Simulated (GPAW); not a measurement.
# AlFe3: from the magnetic state to anisotropy

Aim: the anisotropy of AlFe3 from the Kohn–Sham states of one collinear run.

Method: PBE; plane waves with GPAW's PAW setups, scalar-relativistic, in GPAW 26.7.0.

This is a report of a sequence of runs, with most program output left out.

### 1. Starting point

It takes space group Fm-3m (No. 225, cubic). Conventional cell: a = 5.774 Å, b = 5.774 Å, c = 5.774 Å, α = 90.00°, β = 90.00°, γ = 90.00°. Nearest to Al lie 8 Fe at 2.50 Å. Nearest to Fe lie 8 Fe at 2.50 Å. Nearest to Fe lie 4 Al at 2.50 Å and 4 Fe at 2.50 Å. Farther neighbours are not listed.

The cell comes from a database of computed structures and need not be the stable phase.

### 2. The magnetic state

All later steps read the density of this run.

Contents of order1.py:

```python
import json
import numpy as np
from ase import Atoms
from ase.parallel import paropen, parprint
from gpaw import GPAW

atoms = Atoms(['Al', 'Fe', 'Fe', 'Fe'],
    cell=[[0.0, 2.88714215, 2.88714215],
         [2.88714215, 0.0, 2.88714215],
         [2.88714215, 2.88714215, 0.0]],
    scaled_positions=[[0.0, 0.0, 0.0],
         [0.5, 0.5, 0.5],
         [0.25, 0.25, 0.25],
         [0.75, 0.75, 0.75]],
    pbc=True,
    magmoms=[0.0, 2.8, 2.8, 2.8])
atoms.calc = GPAW(mode={'name': 'pw', 'ecut': 550},
    xc='PBE',
    kpts={'size': (8, 8, 8), 'gamma': True},
    occupations={'name': 'fermi-dirac', 'width': 0.1},
    convergence={'density': 1e-05, 'energy': 1e-05},
    maxiter=200,
    symmetry={'tolerance': 1e-4},
    txt='order1.txt')
e = atoms.get_potential_energy(force_consistent=True)
res = {'free_energy': e, 'energy_sigma0': atoms.get_potential_energy(), 'fermi_energy': atoms.calc.get_fermi_level()}
res['moments'] = atoms.get_magnetic_moments().tolist()
res['total'] = atoms.get_magnetic_moment()
parprint('site moments (muB):', np.round(res['moments'], 3))
parprint(f"total moment: {res['total']:.3f} muB")
parprint(f'free energy: {e:.6f} eV')
atoms.calc.write('order1.gpw')
with paropen('results.json', 'w') as f:
    json.dump(res, f)
```

Started as:

```sh
> OMP_NUM_THREADS=1 mpirun -n 2 gpaw python order1.py > order1.log
```

Elapsed: 61 s, on 2 MPI ranks of Arm Neoverse N1, shared host; peak memory 0.42 GiB.

Spin moment in the augmentation sphere by atom:

| atom | spin moment in the augmentation sphere (μB) |
| --- | --- |
| Al1 | -0.08 |
| Fe2 | 2.39 |
| Fe3 | 1.96 |
| Fe4 | 1.96 |

Numbers from this step:

```yaml
magnetization: 6.082 μB
final_state: ferromagnetic
```

After 14 cycles the largest moment stands at 2.39 μB.

### 3. States for the response

The steps that follow sum over empty states, which the ground-state run does not converge; 29 states a spin are converged here at the frozen density and written with their wave functions.

It starts from the saved density of the lowest of the states tried.

Contents of nscf.py:

```python
from gpaw import GPAW

calc = GPAW('order1.gpw').fixed_density(
    kpts={'size': (10, 10, 10), 'gamma': True},
    nbands=33,
    convergence={'bands': 29, 'eigenstates': 1e-9},
    eigensolver='ppcg',
    parallel={'domain': 1},
    txt='nscf.txt')
calc.write('nscf.gpw', mode='all')
```

Started as:

```sh
> OMP_NUM_THREADS=1 mpirun -n 2 gpaw python nscf.py > nscf.log
```

The job ended after 2.6 min (2 MPI ranks; peak memory 0.49 GiB).

### 4. Magnetocrystalline anisotropy

Spin–orbit coupling is added in the basis of the saved states for each direction of the moments. The change in the band energy is the anisotropy energy, with no new self-consistent run.

Contents of anisotropy.py:

```python
import json
import numpy as np
from ase.parallel import paropen, parprint
from gpaw import GPAW
from gpaw.spinorbit import soc_eigenstates

calc = GPAW('nscf.gpw')
angles = [[0.0, 0.0], [54.7356, 45.0], [90.0, 45.0]]  # theta, phi in degrees
res = {'rows': []}
for scale in [1.0]:
    e0 = None
    for theta, phi in angles:
        soc = soc_eigenstates(calc, n2=29, scale=scale, theta=theta, phi=phi)
        e = soc.calculate_band_energy()
        e0 = e if e0 is None else e0
        orbital = soc.get_orbital_magnetic_moments()
        res['rows'].append([scale, theta, phi, 1000 * (e - e0), orbital.tolist()])
        parprint(f'scale {scale} theta {theta:6.1f} phi {phi:6.1f}  dE = {1000 * (e - e0):9.4f} meV  |L| =', np.round(np.linalg.norm(orbital, axis=1), 4))
with paropen('results.json', 'w') as f:
    json.dump(res, f)
```

Started as:

```sh
> OMP_NUM_THREADS=1 mpirun -n 2 gpaw python anisotropy.py > anisotropy.log
```

Elapsed: 18 s, on 2 MPI ranks; peak memory 0.74 GiB; 36 s of CPU time.

Directions, in the order of the table (indices of the conventional cell): [001]; [111]; [110].

Theta from the Cartesian z axis, phi from x; spin up lies along the direction. Anisotropy, by row:

| spin-orbit scale | theta (degrees) | phi (degrees) | band energy less the first direction's (meV a cell) | orbital moment of atom 2 along the direction (μB) | sum of orbital moments along the direction (μB a cell) |
| --- | --- | --- | --- | --- | --- |
| 1 | 0 | 0 | 0 | 0.05635 | 0.2172 |
| 1 | 54.74 | 45 | -0.001791 | 0.05634 | 0.2172 |
| 1 | 90 | 45 | -0.00135 | 0.05634 | 0.2172 |

### 5. Results

```yaml
state: ferromagnetic
largest_site_moment: 2.39 μB
spread_of_the_directions_energies: 0.00179 meV a cell
```

About the ferromagnetic state the directions differ by 0.00179 meV a cell. No opposed order was compared. So small a difference was not tested against the mesh, and no easy axis is named.

[Logs and program files are shortened in this print: banners, set-up blocks, solver, clock and traceback lines can be left out without a mark of their own.]

[Logs are printed without paths, hosts, clocks, repeated set-up lines and the standing remarks that a program may print on its own settings, such as how far it seeks lower states.]

[Hosts, paths, dates, database ids (printed as entryN), source tags and the programs' standing remarks are cut or masked in the printed files.]

[Where a cell is said to come from a database of computed structures, the database is the Materials Project.]
